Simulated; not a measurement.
# Charge state −3 of V_Al-Bi_N in AlN (F-43m), part 2 of 2

Aim: the structure, spin and electronic states of V_Al-Bi_N in AlN (F-43m) with charge −3. The model is a cell of 54 host atoms with 1 site emptied and Bi put on another atom's site.

Plane-wave PAW DFT, r2SCAN; relaxation and single points of a defect supercell at fixed charge in a uniform background.

So far: Set-up; Geometry, r2SCAN.

## Step 3: Levels and charges at this geometry

Level of this step: plane-wave PAW DFT, r2SCAN; single point of a charged defect supercell on the structure relaxed with r2SCAN; PAW set soft_1.

Defect states can disperse in a cell of this size, so the energy is taken again at a 2×2×2 shifted mesh, on the relaxed structure. This run also reports how far each state near the gap is spread, and the spin density at the nuclei.

The sampling is now a 2×2×2 shifted mesh.

qm3_M2.point/input.yaml

```yaml
crystal:
  checkpoint: "../qm3_M2.relax.run"
  host: checkpoint
total_charge: -3
basis:
  ecutwfc: 500
  xc_grid: 2
hamiltonian:
  xc: r2scan
  pseudopotentials: { kind: paw, paw: { folder: soft_1 } }
kpoints:
  mp_grid: { grid: [2, 2, 2], shift: [0.5, 0.5, 0.5] }
magnetization:
  spin_polarized: true
  initial_magnetization: 2
  spin_locking: { lock_magnetization: hard }
scf:
  occupations: { method: fermi_dirac, width: 0.01 }
  max_iter: 80
output:
  forces: true
  eigenvalues: true
  charged_corrections:
    epsilon: 4.64
    static_epsilon: 8.51
    defect_position: [0.375, 0.541667, 0.708333]
  eigenstates: { localisation: true }
  populations: true
  efg: {}
checkpoint:
  read: "../qm3_M2.relax.run"
  write: "../qm3_M2.point.run"
  compress: false
  write_wavefunctions: false
  write_every: 100000
```

Started as:

```bash
> dft run input.yaml --threads 4 --pin off --max-ram 7536MiB --backend cpu --events-out ev --progress --plain --runs-dir out
```

Numbers of over 12 decimals in the logs are rounded to 6 here.

What it wrote:

```text
[...]
crystal.checkpoint: the structure is that of <dir>, a `relax` run, at its step 11: its result, under r2scan at a charge of -3 e; 53 atoms read, 0 with a starting moment; crystal.structure_sha256 for this input is
Bi: output.efg is read without spin–orbit coupling, which moves field gradients at and beside such atoms by some per cent and up to a factor of two; PAW files take it under magnetization.noncollinear and magnetization.spin_orbit
[...]
Crystal: 53 atoms, lattice volume = 563.102 Å³
Basis set: ecut = 500 eV, 14331 PW (Γ), exchange–correlation on 144×144×144 points (8 copies of the dense FFT grid, shifted against one another)
Bands: 167, of which v1, the nominal top of the filled ones, is band 113 counted from 1 (112 counted from 0)
Symmetry: 1 space group operations
[...]
k-points: 4 of 8 (time reversal used)
[...]
Stability of the state it starts from, as read at its close in the collinear treatment: not read, because the mixer in use, unlike msr1, does not test its closes by its own steps (another_mixer); its run was given moments
Starting moments: Σ|m| = 2 μB on 53 of 53 sites; this step starts from the density that it was given
[...]
SCF iter  11: F=-36512.278904 eV  HF=-36512.278904 eV  |F-HF|=2.59e-9  |Δ(HF+E_count)|=   1.91e-8  Δρ=8.33e-7 (↑8.03e-7 ↓8.33e-7)  dr2=1.06e-8  dr2_τ=1.15e-10  dr2_m=3.35e-10  M=2.000 μB ∫|m|=2.194 μB  ethr=2.49e-11  ⟨swp⟩=3.0  Hψ=3176  notcnv=0
SCF 1 converged in 11 iterations: F = -36512.278904 eV  dr2 = 1.06e-8
[...]
this state was not tested for a lower state beside it, because the mixer in use, unlike msr1, does not test its closes by its own steps (another_mixer; see scf.mixing.algorithm and scf.lower_state_search)
SCF converged after 11 iterations
Magnetization: 2.0000 μB (114.0000 up, 112.0000 down)
Absolute magnetization: 2.1947 μB (∫|ρ↑−ρ↓|, with the PAW one-centre terms)
[...]
Per-site moments (μB) at R_I (Å): [(0.00172264, 0.767811), (0.00157621, 0.779802), (0.00167004, 0.770441), [... 50 left out ...]
Free energy (F): -36512.278904 eV
[...]
Internal energy: -36512.278904 eV  (E = F + TS)
E sigma→0 (E₀):  -36512.278904 eV
Entropy (-TS):   -0.000000 eV (-0.000 meV/atom)
Fermi energy:    10.522497 (↑ 11.162223, ↓ 10.227269) eV
[...]
--- Forces (eV/Å), atoms counted from 1 ---
  atom   1  Al     0.08013225     0.03352422    -0.00363083
  atom   2  N     -0.04337825    -0.04882485    -0.03675986
  [... 10 atoms left out ...]
  atom  13  Al     0.01985376     0.01479096     0.00760723
  [... 3 atoms left out ...]
  atom  17  Al     0.02611303     0.07041301     0.05201471
  atom  18  N     -0.09454594     0.12452133     0.12210612
  [... 6 atoms left out ...]
  atom  25  Al    -0.08477361     0.16797029    -0.03137434
  [... 3 atoms left out ...]
  atom  29  Al     0.12442582     0.01229156     0.07420297
  atom  30  Bi    -0.19151043    -0.33731553    -0.07495511
  atom  31  Al     0.11475320     0.13758139    -0.03135993
  [... 2 atoms left out ...]
  atom  34  N      0.22509117     0.19572687    -0.05280209
  atom  35  N     -0.18242072    -0.15606047    -0.13995831
  [... 10 atoms left out ...]
  atom  46  Al     0.13851995    -0.03702350    -0.23765758
  [... 7 atoms left out ...]
  max |Σ_I F_I| component: 1.52e-2 eV/Å
--- PAW observables at the nuclei: V_zz in 10²¹ V/m², potentials from the cell's mean, atoms counted from 1 ---
  [... 24 lines on atoms farther from the defect left out ...]
  atom  13  Al V_zz =    -2.028276   η = 0.3568   by run symmetry: allowed
            electrostatic potential = -1231.493169 V   contact ρ = 10108.394749 e/Å³   contact ρ_s (e/Å³): all electrons -0.042911, valence -0.041893
  [... 6 lines on atoms farther from the defect left out ...]
  atom  17  Al V_zz =    -1.903400   η = 0.3578   by run symmetry: allowed
[...]
atom  18  N  V_zz =    +0.894727   η = 0.8102   by run symmetry: allowed
[...]
atom  25  Al V_zz =    +1.825375   η = 0.3036   by run symmetry: allowed
[...]
atom  29  Al V_zz =    +1.666143   η = 0.4763   by run symmetry: allowed
[...]
atom  30  Bi V_zz =   +92.915087   η = 0.0720   by run symmetry: allowed
[...]
atom  31  Al V_zz =    -2.287579   η = 0.2572   by run symmetry: allowed
[...]
atom  34  N  V_zz =    -1.710362   η = 0.2521   by run symmetry: allowed
[...]
atom  35  N  V_zz =    -1.703838   η = 0.2680   by run symmetry: allowed
[...]
atom  46  Al V_zz =    +1.698420   η = 0.2624   by run symmetry: allowed
[...]
--- Charged-cell corrections in eV (Makov–Payne, q = -3.000 e, ε = 4.640 of the electrons, 8.510 with the ions) ---
[...]
E_corr1          = +4.884539  (monopole, q²α_M/2εL)
  F Makov-Payne    = n/a  (the rows are of the electrons' constant alone; dft place-levels tells what screens the charge)
[...]
--- Band table (eV; the first three rows and the last of 8) ---
[...]
[... further k-points left out ...]
--- Löwdin populations: 53 sites ---
  site symbol       q [e]    m [muB]
     0     Al      1.9172     0.0125
     1      N      6.0723     0.0027
  [... 10 atoms left out ...]
    12     Al      1.9419    -0.0025
  [... 3 atoms left out ...]
    16     Al      1.9372    -0.0024
    17      N      6.0767     0.1947
  [... 6 atoms left out ...]
    24     Al      2.2166     0.0653
  [... 3 atoms left out ...]
    28     Al      2.2258     0.0585
    29     Bi     14.7791     0.2777
    30     Al      1.9295     0.0006
  [... 2 atoms left out ...]
    33      N      6.1261     0.0960
    34      N      6.1294     0.0879
  [... 10 atoms left out ...]
    45     Al      2.2269     0.2446
  [... 7 atoms left out ...]
  spilling = 0.008939 (of n_electrons = 226.000000)
```

Run time: 1.9 min. Hardware: 4 threads of Arm Neoverse V1, shared host; peak memory 3 GiB.

The column dr2 measures how far the density is from self-consistency, as an energy; F and HF (Harris–Foulkes) agree once it is small.

Under r2SCAN at a 2×2×2 shifted mesh the largest force component on this structure is 0.34 eV/Å, so it isn't at rest in these settings.

States next to the filling edge at the first k-point, on the run's own zero (eigenstates.tsv). The participation number counts the atoms that a state is spread over, of 53; bands count from 0.

```
spin  band  energy (eV)  occupation  participation  largest share on  share
down   106        6.830        1.00           21.2               N18   0.13
down   107        6.909        1.00           18.2               N35   0.11
down   108        7.539        1.00            7.3               N35   0.31
down   109        7.865        1.00            6.8               N18   0.28
down   110        9.806        1.00            8.2              Bi30   0.24
down   111       10.077        1.00            8.7              Bi30   0.24
down   112       10.989        0.00            8.6              Bi30   0.25
down   113       11.908        0.00           33.9              Al46   0.08
down   114       12.114        0.00           44.9              Al25   0.05
down   115       12.267        0.00           47.6              Al29   0.03
down   116       12.554        0.00           47.7               N37   0.04
  up   108        7.386        1.00            7.1               N35   0.32
  up   109        7.658        1.00            6.9               N34   0.25
  up   110        9.609        1.00            8.2              Bi30   0.24
  up   111        9.841        1.00            8.8              Bi30   0.25
  up   112       10.193        1.00            9.1              Bi30   0.23
  up   113       10.528        1.00           14.8              Al46   0.15
  up   114       12.011        0.00           42.9              Al25   0.05
  up   115       12.193        0.00           47.1              Al29   0.04
  up   116       12.413        0.00           44.6              Al29   0.05
  up   117       12.667        0.00           44.4               Al1   0.04
  up   118       12.864        0.00           45.1              Al29   0.04
```

Under r2SCAN at the first k-point of a 2×2×2 shifted mesh, the highest filled state is spin up, spread over 15 of 53 atoms, and the lowest empty one, 0.46 eV above it, is spin down, spread over 9 of 53 atoms.

Valence electrons by atom (Löwdin), nearest atoms first, with the excess over far atoms of the same element, which can also hold differences between inequivalent host sites (the log counts sites from 0):

```
atom  distance from the centre (Å)  electrons  excess
Bi30                          0.07     14.779       -
Al29                          2.50      2.226   0.294
Al25                          2.51      2.217   0.285
 N18                          2.62      6.077   0.002
Al46                          2.67      2.227   0.295
 N34                          2.68      6.126   0.051
 N35                          2.68      6.129   0.054
Al13                          3.20      1.942   0.010
```

The largest moments in the atoms' spheres: N18 0.14, Bi30 0.12, N34 0.07, N35 0.06, N41 0.06, N47 0.04 μB.

Isotropic hyperfine couplings from the contact spin densities (Fermi contact term with core polarisation, no dipolar part), the largest:

```
atom  isotope  distance from the centre (Å)  contact spin density (e/Å³)  A (MHz)
Bi30    209Bi                          0.07                         83.1   4502.9
Al46     27Al                          2.67                        0.921     79.6
 N41      14N                          3.88                        0.755     18.1
Al25     27Al                          2.51                        0.195     16.8
 N18      14N                          2.62                        0.702     16.8
 N47      14N                          3.31                        0.585     14.0
 N45      14N                          3.31                        0.577     13.8
Al29     27Al                          2.50                        0.156     13.5
 N10      14N                          5.41                        0.424     10.2
  N4      14N                          4.42                        0.360      8.6
```

From the caveats of place-levels on the r2SCAN run of this state at a 2×2×2 shifted mesh, each cut to its opening words:

- charge −3 (2 μB): it parts from the run at its places by a charge that spreads by about 1.9 Å along one vector (1.3 Å or more is wide), by its potential at epsilon 4.64, taken [...]
- charge −3 (2 μB): its alignment with the host at atomic sites is doubtful: the mean over the far sites moves by +0.0872 eV from their farther parts to their nearer, more than [...]
- charge −3 (2 μB): its displacements don't fall off away from the defect: farther atoms stand 0.035 Å off the host's places
- charge −3 (2 μB): its moments are held at its close (magnetization.spin_locking), by a field of 0.145 eV a Bohr magneton, and its energy and levels are of the state that this [...]
- charge −3 (2 μB): flagged: stability check not made

## Step 4: What came out

```yaml
charge: −3
total_moment: 2.00 μB, locked in the input
energy_over_the_lowest_state_of_this_charge_uncorrected: 0.97 eV
energy_gained_in_the_first_finished_relaxation_of_this_state_as_set_up: 18.09 eV, from the randomly displaced start
largest_displacement_from_the_ideal_sites: 0.96 Å
atoms_nearest_to_the_centre: Bi 0.07, Al 2.50, Al 2.51, N 2.62, Al 2.67, N 2.68, N 2.68 Å
highest_filled_state_at_the_first_k_point: spin up, spread over 15 of 53 atoms
lowest_empty_state_at_the_first_k_point: 0.46 eV above it, spin down, spread over 9 of 53 atoms
```

**Reading.** At charge −3 the cell relaxes by 18.09 eV from its start (a figure that depends in part on that start) in its first finished relaxation; after the last one (r2SCAN) atoms stand up to 0.96 Å from the ideal sites; at the first k-point the highest filled state is spread over 15 of 53 atoms and the lowest empty one lies 0.46 eV above it. place-levels (r2SCAN) holds charge −3 at 0 μB (lowest) and 2 μB (0.84 eV over the lowest), and puts (−2/−3) at 4.14 eV (with band filling) above the valence top, with a gap of 3.92 eV. Another run of this charge, with another spin or start, lies 0.97 eV lower under r2SCAN at a 2×2×2 shifted mesh, so this is not the ground state. The energy fell by 18.086 eV from the randomly displaced start; against the sites as typed, Bi30 ends farthest off, by 0.96 Å, once the mean shift is taken out. Under r2SCAN the spin or a carrier reads as spread out; as far as it is, those hyperfine couplings shrink as the cell grows and aren't those of a centre alone. What this leaves open: r2SCAN makes the gap too small and tends to spread out bound carriers; spin–orbit coupling, which can matter with heavy atoms, is left out; force components of up to 0.34 eV/Å remain in a run at the final settings.

[Logs are printed without paths, hosts, clocks, repeated set-up lines and the standing remarks that a program may print on its own settings, such as how far it seeks lower states.]

[Hosts, paths, dates, database ids (printed as entryN), source tags and the programs' standing remarks are cut or masked in the printed files.]

[A defect's name tells the site on which it was built; relaxed atoms can leave that site.]

[For some hosts the program warned that the k-mesh of the response run may be too coarse for force constants and the static dielectric constant; such warnings are not shown here.]
